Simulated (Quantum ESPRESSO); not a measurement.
# SnS: valence-band photoemission, part 15 of 16

What would valence photoemission of SnS look like, and what sets its shape?

What experiments report for this system:
- Spin–orbit splitting, Sn 3d core-level splitting (3d3/2 - 3d5/2): 8.5 eV (XPS, Al Kalpha; single crystal exfoliated in UHV; 300 K; atomic-like core-level splitting, not a band splitting). “Linear dichroism of the optical properties of SnS and SnSe van der Waals crystals”, 2024, arxiv:2409.17412.

Quantum ESPRESSO 7.5; DFT, PBEsol, plane waves, ultrasoft GBRV pseudopotentials, scalar-relativistic (the session's first sound run).

So far. Step 14 (Projected DOS and spectra: degauss = 0.00073): The gap from the DOS mesh moves by 0.00 eV at most against the base run, so this change doesn't matter for them. Step 15 (Other settings: self-consistent run: mixing_beta = 0.7 …): Against step 2 (now cutoff 680.3 eV, other density grid and other mixing), the free energy moves by -43.1 meV an atom, the gap on the k-mesh stays at 0.79 eV and the pressure goes from -0.75 to -2.11 GPa.

## 16. Other settings: levels for the DOS: mixing_beta = 0.7, mixing_mode = "plain" and ecutwfc = 50

Level of this step: DFT, PBEsol, plane waves, ultrasoft GBRV pseudopotentials, scalar-relativistic; changed: mixing_beta = 0.7, mixing_mode = "plain", ecutwfc = 50 (Quantum ESPRESSO).

The levels for the density of states are solved on the fixed potential, without another SCF cycle.

File nscf.in:

```
&control
  calculation = 'nscf'
  prefix = 'pes'
  outdir = './tmp'
  pseudo_dir = './pp'
  verbosity = 'high'
/
&system
  ibrav = 0
  nat = 8
  ntyp = 2
  ecutwfc = 50.0
  ecutrho = 250.0
  occupations = 'smearing'
  nbnd = 60
  smearing = 'fd'
  degauss = 0.00147
/
&electrons
  conv_thr = 4.8e-08
  mixing_beta = 0.7
  electron_maxstep = 120
  mixing_mode = 'plain'
  diago_full_acc = .true.
  mixing_ndim = 12
/
ATOMIC_SPECIES
Sn 118.7100 sn_pbesol_v1.4.uspp.F.UPF
S 32.0600 s_pbesol_v1.4.uspp.F.UPF
CELL_PARAMETERS angstrom
 11.200000000 0.000000000 0.000000000
 0.000000000 3.987000000 0.000000000
 0.000000000 0.000000000 4.334000000
ATOMIC_POSITIONS crystal
Sn 0.880600000 0.750000000 0.880200000
Sn 0.619400000 0.250000000 0.380200000
Sn 0.380600000 0.750000000 0.619800000
Sn 0.119400000 0.250000000 0.119800000
S 0.149200000 0.750000000 0.520700000
S 0.350800000 0.250000000 0.020700000
S 0.649200000 0.750000000 0.979300000
S 0.850800000 0.250000000 0.479300000
K_POINTS automatic
4 10 8 0 0 0
```

Run with:

```bash
OMP_NUM_THREADS=1 mpirun -n 4 pw.x -nk 4 -in nscf.in > nscf.out
```

What it wrote:

```text
[banner, memory and clock lines left out]
Program PWSCF v.7.5 starts

          URL

     Atomic positions and unit cell read from directory:
     ./tmp/pes.save/

     Message from routine setup:
     using ibrav=0 with symmetry is DISCOURAGED, use correct ibrav instead

     G-vector sticks info

     bravais-lattice index     =            0
     lattice parameter (alat)  =      21.1649  a.u.
     unit-cell volume          =    1306.0198 (a.u.)^3
     number of atoms/cell      =            8
     number of atomic types    =            2
     number of electrons       =        80.00
     number of Kohn-Sham states=           60
     kinetic-energy cutoff     =      50.0000  Ry
     charge density cutoff     =     250.0000  Ry
     Exchange-correlation= SLA  PW   PSX  PSC
                           (   1   4  10   8   0   0   0)

     celldm(1)=  21.164933  celldm(2)=   0.000000  celldm(3)=   0.000000
     celldm(4)=   0.000000  celldm(5)=   0.000000  celldm(6)=   0.000000

     crystal axes: (cart. coord. in units of alat)
               a(1) = (   1.000000   0.000000   0.000000 )
               a(2) = (   0.000000   0.355982   0.000000 )
               a(3) = (   0.000000   0.000000   0.386964 )

     reciprocal axes: (cart. coord. in units 2 pi/alat)
               b(1) = (  1.000000  0.000000  0.000000 )
               b(2) = (  0.000000  2.809130  0.000000 )
               b(3) = (  0.000000  0.000000  2.584218 )

     PseudoPot. # 1 for Sn read from file:
     ./pp/sn_pbesol_v1.4.uspp.F.UPF
     Pseudo is Ultrasoft + core correction, Zval = 14.0
     Generated by new atomic code, or converted to UPF format
     Using radial grid of  891 points,  6 beta functions with:
                l(1) =   0
                l(2) =   0
                l(3) =   1
                l(4) =   1
                l(5) =   2
                l(6) =   2
     Q(r) pseudized with  8 coefficients,  rinner =    1.350   1.350   1.350
                                                       1.350   1.350

     PseudoPot. # 2 for S  read from file:
     ./pp/s_pbesol_v1.4.uspp.F.UPF
     Pseudo is Ultrasoft + core correction, Zval =  6.0
     Generated by new atomic code, or converted to UPF format
     Using radial grid of  907 points,  6 beta functions with:
                l(1) =   0
                l(2) =   0
                l(3) =   1
                l(4) =   1
                l(5) =   2
                l(6) =   2
     Q(r) pseudized with  8 coefficients,  rinner =    1.300   1.300   1.300
                                                       1.300   1.300

     atomic species   valence    mass     pseudopotential
     Sn               14.00   118.71000     Sn( 1.00)
     S                 6.00    32.06000     S ( 1.00)

      8 Sym. Ops., with inversion, found ( 6 have fractional translation)

                                    s                        frac. trans.

      isym =  1     identity

 cryst.   s( 1) = (     1          0          0      )
                  (     0          1          0      )
                  (     0          0          1      )

 cart.    s( 1) = (  1.0000000  0.0000000  0.0000000 )
                  (  0.0000000  1.0000000  0.0000000 )
                  (  0.0000000  0.0000000  1.0000000 )

      isym =  2     180 deg rotation - cart. axis [0,0,1]

 cryst.   s( 2) = (    -1          0          0      )    f =(  0.5000000 )
                  (     0         -1          0      )       ( -0.0000000 )
                  (     0          0          1      )       (  0.5000000 )

 cart.    s( 2) = ( -1.0000000  0.0000000  0.0000000 )    f =(  0.5000000 )
                  (  0.0000000 -1.0000000  0.0000000 )       ( -0.0000000 )
                  (  0.0000000  0.0000000  1.0000000 )       (  0.1934821 )

      isym =  3     180 deg rotation - cart. axis [0,1,0]

 cryst.   s( 3) = (    -1          0          0      )    f =(  0.0000000 )
                  (     0          1          0      )       (  0.5000000 )
                  (     0          0         -1      )       (  0.0000000 )

 cart.    s( 3) = ( -1.0000000  0.0000000  0.0000000 )    f =(  0.0000000 )
                  (  0.0000000  1.0000000  0.0000000 )       (  0.1779911 )
                  (  0.0000000  0.0000000 -1.0000000 )       (  0.0000000 )

      isym =  4     180 deg rotation - cart. axis [1,0,0]

 cryst.   s( 4) = (     1          0          0      )    f =(  0.5000000 )
                  (     0         -1          0      )       (  0.5000000 )
                  (     0          0         -1      )       (  0.5000000 )

 cart.    s( 4) = (  1.0000000  0.0000000  0.0000000 )    f =(  0.5000000 )
                  (  0.0000000 -1.0000000  0.0000000 )       (  0.1779911 )
                  (  0.0000000  0.0000000 -1.0000000 )       (  0.1934821 )

      isym =  5     inversion

 cryst.   s( 5) = (    -1          0          0      )
                  (     0         -1          0      )
                  (     0          0         -1      )

 cart.    s( 5) = ( -1.0000000  0.0000000  0.0000000 )
                  (  0.0000000 -1.0000000  0.0000000 )
                  (  0.0000000  0.0000000 -1.0000000 )

      isym =  6     inv. 180 deg rotation - cart. axis [0,0,1]

 cryst.   s( 6) = (     1          0          0      )    f =(  0.5000000 )
                  (     0          1          0      )       (  0.0000000 )
                  (     0          0         -1      )       (  0.5000000 )

 cart.    s( 6) = (  1.0000000  0.0000000  0.0000000 )    f =(  0.5000000 )
                  (  0.0000000  1.0000000  0.0000000 )       (  0.0000000 )
                  (  0.0000000  0.0000000 -1.0000000 )       (  0.1934821 )

      isym =  7     inv. 180 deg rotation - cart. axis [0,1,0]

 cryst.   s( 7) = (     1          0          0      )    f =(  0.0000000 )
                  (     0         -1          0      )       (  0.5000000 )
                  (     0          0          1      )       (  0.0000000 )

 cart.    s( 7) = (  1.0000000  0.0000000  0.0000000 )    f =(  0.0000000 )
                  (  0.0000000 -1.0000000  0.0000000 )       (  0.1779911 )
                  (  0.0000000  0.0000000  1.0000000 )       (  0.0000000 )

      isym =  8     inv. 180 deg rotation - cart. axis [1,0,0]

 cryst.   s( 8) = (    -1          0          0      )    f =(  0.5000000 )
                  (     0          1          0      )       (  0.5000000 )
                  (     0          0          1      )       (  0.5000000 )

 cart.    s( 8) = ( -1.0000000  0.0000000  0.0000000 )    f =(  0.5000000 )
                  (  0.0000000  1.0000000  0.0000000 )       (  0.1779911 )
                  (  0.0000000  0.0000000  1.0000000 )       (  0.1934821 )

[...]
0.0000   0.0000   0.0000   0.0000

          k = 0.0000 0.0000 0.3230 (  7829 PWs)   bands (ev):

   -13.0490 -13.0301 -13.0278 -13.0182 -13.0162 -13.0114 -13.0098 -13.0038
   -13.0027 -12.9994 -12.9989 -12.9883 -12.9846 -12.9810 -12.9590 -12.9556
[...]
15.4316  16.3834  16.4728  16.8494

     occupation numbers
[...]
0.0000   0.0000   0.0000   0.0000

          k = 0.0000 0.0000 0.6461 (  7804 PWs)   bands (ev):

[...]
15.5860  15.9728  16.7559  17.0016

     occupation numbers
[...]
0.0000   0.0000   0.0000   0.0000

          k = 0.0000 0.0000 0.9691 (  7804 PWs)   bands (ev):

[...]
16.2264  16.2345  16.8743  17.1900

     occupation numbers
[...]
0.0000   0.0000   0.0000   0.0000

          k = 0.0000 0.0000-1.2921 (  7778 PWs)   bands (ev):

[...]
16.4309  16.4309  17.4306  17.4306

     occupation numbers
[...]
0.0000   0.0000   0.0000   0.0000

          k = 0.0000 0.2809 0.0000 (  7817 PWs)   bands (ev):

[...]
15.0402  16.5473  16.6772  16.9312

     occupation numbers
[...]
0.0000   0.0000   0.0000   0.0000

          k = 0.0000 0.2809 0.3230 (  7813 PWs)   bands (ev):

[...]
15.3164  16.5511  16.7339  16.9140

     occupation numbers
[...]
0.0000   0.0000   0.0000   0.0000

          k = 0.0000 0.2809 0.6461 (  7807 PWs)   bands (ev):

[...]
15.8490  16.4611  16.5187  17.1131

     occupation numbers
[...]
0.0000   0.0000   0.0000   0.0000

          k = 0.0000 0.2809 0.9691 (  7806 PWs)   bands (ev):

[...]
occupation numbers
[...]
k = 0.0000 0.2809-1.2921 (  7798 PWs)   bands (ev):

[...]
occupation numbers
[...]
k = 0.0000 0.5618 0.0000 (  7803 PWs)   bands (ev):

[...]
occupation numbers
[...]
k = 0.0000 0.5618 0.3230 (  7819 PWs)   bands (ev):

[...]
occupation numbers
[...]
k = 0.0000 0.5618 0.6461 (  7815 PWs)   bands (ev):

[...]
occupation numbers
[...]
k = 0.0000 0.5618 0.9691 (  7798 PWs)   bands (ev):

[...]
occupation numbers
[...]
k = 0.0000 0.5618-1.2921 (  7788 PWs)   bands (ev):

[...]
occupation numbers
[...]
k = 0.0000 0.8427 0.0000 (  7781 PWs)   bands (ev):

[...]
occupation numbers
[...]
k = 0.0000 0.8427 0.3230 (  7773 PWs)   bands (ev):

[...]
k = 0.0000 0.8427 0.6461 (  7784 PWs)   bands (ev):

[...]
k = 0.0000 0.8427 0.9691 (  7801 PWs)   bands (ev):

[...]
k = 0.0000 0.8427-1.2921 (  7810 PWs)   bands (ev):

[...]
k = 0.0000 1.1237-1.2921 (  7774 PWs)   bands (ev):

[...]
k = 0.0000-1.4046 0.0000 (  7768 PWs)   bands (ev):

[...]
k = 0.0000-1.4046 0.3230 (  7770 PWs)   bands (ev):

[...]
k = 0.0000-1.4046 0.6461 (  7788 PWs)   bands (ev):

[...]
k = 0.0000-1.4046 0.9691 (  7786 PWs)   bands (ev):

[...]
k = 0.0000-1.4046-1.2921 (  7768 PWs)   bands (ev):

[...]
k = 0.2500 0.0000-1.2921 (  7810 PWs)   bands (ev):

[...]
k = 0.2500 0.2809-1.2921 (  7814 PWs)   bands (ev):

[...]
k = 0.2500 0.5618-1.2921 (  7810 PWs)   bands (ev):

[...]
k = 0.2500 0.8427 0.0000 (  7801 PWs)   bands (ev):

[...]
k = 0.2500 0.8427 0.3230 (  7784 PWs)   bands (ev):

[...]
k = 0.2500 0.8427 0.6461 (  7790 PWs)   bands (ev):

[...]
k = 0.2500 0.8427 0.9691 (  7813 PWs)   bands (ev):

[...]
k = 0.2500 0.8427-1.2921 (  7808 PWs)   bands (ev):

[...]
k = 0.2500 1.1237 0.0000 (  7773 PWs)   bands (ev):

[...]
k = 0.2500 1.1237 0.3230 (  7771 PWs)   bands (ev):

[...]
k = 0.2500 1.1237 0.6461 (  7782 PWs)   bands (ev):

[...]
k = 0.2500 1.1237 0.9691 (  7803 PWs)   bands (ev):

[...]
k = 0.2500 1.1237-1.2921 (  7794 PWs)   bands (ev):

[...]
k = 0.2500-1.4046 0.0000 (  7762 PWs)   bands (ev):

[...]
k = 0.2500-1.4046 0.3230 (  7768 PWs)   bands (ev):

[...]
k = 0.2500-1.4046 0.6461 (  7768 PWs)   bands (ev):

[...]
k = 0.2500-1.4046 0.9691 (  7782 PWs)   bands (ev):

[...]
k = 0.2500-1.4046-1.2921 (  7780 PWs)   bands (ev):

[...]
k =-0.5000 0.0000 0.0000 (  7824 PWs)   bands (ev):

[...]
k =-0.5000 0.0000 0.3230 (  7818 PWs)   bands (ev):

[...]
k =-0.5000 0.0000 0.6461 (  7814 PWs)   bands (ev):

[...]
k =-0.5000 0.0000 0.9691 (  7800 PWs)   bands (ev):

[...]
k =-0.5000 0.0000-1.2921 (  7812 PWs)   bands (ev):

[...]
k =-0.5000 0.2809 0.0000 (  7818 PWs)   bands (ev):

[...]
k =-0.5000 0.2809 0.3230 (  7830 PWs)   bands (ev):

[...]
k =-0.5000 0.2809 0.6461 (  7806 PWs)   bands (ev):

[...]
k =-0.5000 0.2809 0.9691 (  7792 PWs)   bands (ev):

[...]
occupation numbers
[...]
k =-0.5000 0.2809-1.2921 (  7808 PWs)   bands (ev):

[...]
occupation numbers
[...]
k =-0.5000 0.5618 0.0000 (  7816 PWs)   bands (ev):

[...]
occupation numbers
[...]
k =-0.5000 0.5618 0.3230 (  7810 PWs)   bands (ev):

[...]
occupation numbers
[...]
k =-0.5000 0.5618 0.6461 (  7780 PWs)   bands (ev):

[...]
occupation numbers
[...]
0.0000   0.0000   0.0000   0.0000

          k =-0.5000 0.5618 0.9691 (  7808 PWs)   bands (ev):

[...]
16.5694  16.5694  17.3574  17.3574

     occupation numbers
[...]
0.0000   0.0000   0.0000   0.0000

          k =-0.5000 0.5618-1.2921 (  7816 PWs)   bands (ev):

[...]
16.7353  16.7353  17.9153  17.9153

     occupation numbers
[...]
0.0000   0.0000   0.0000   0.0000

          k =-0.5000 0.8427 0.0000 (  7780 PWs)   bands (ev):

[...]
15.9027  15.9027  17.3045  17.3045

     occupation numbers
     1.0000   1.0000   1.0000   1.0000   1.0000   1.0000   1.0000   1.0000
     1.0000   1.0000   1.0000   1.0000   1.0000   1.0000   1.0000   1.0000
     1.0000   1.0000   1.0000   1.0000   1.0000   1.0000   1.0000   1.0000
     1.0000   1.0000   1.0000   1.0000   1.0000   1.0000   1.0000   1.0000
     1.0000   1.0000   1.0000   1.0000   1.0000   1.0000   1.0000   1.0000
     0.0000   0.0000   0.0000   0.0000   0.0000   0.0000   0.0000   0.0000
     0.0000   0.0000   0.0000   0.0000   0.0000   0.0000   0.0000   0.0000
     0.0000   0.0000   0.0000   0.0000

          k =-0.5000 0.8427 0.3230 (  7790 PWs)   bands (ev):

   -13.0319 -13.0319 -13.0250 -13.0250 -13.0113 -13.0113 -13.0069 -13.0069
   -13.0002 -13.0002 -12.9926 -12
```

Run time: 4.1 min. Hardware: 4 MPI ranks of Arm Neoverse V2, shared host.

Numbers from this step:

```yaml
fermi_energy: 8.513 eV
```

(Part 15 of 16 ends here.)

[Logs are printed without paths, hosts, clocks, repeated set-up lines and the standing remarks that a program may print on its own settings, such as how far it seeks lower states.]

[Hosts, paths, dates, database ids (printed as entryN), source tags and the programs' standing remarks are cut or masked in the printed files.]

[Maps of the electrostatic potential energy from the unnamed code leave out the sawtooth potential of an applied field or a dipole correction, so their vacuum need not be flat; work functions include it.]

[Peak lists hold at most the 14 tallest peaks of each spectrum; further lines can be left out.]
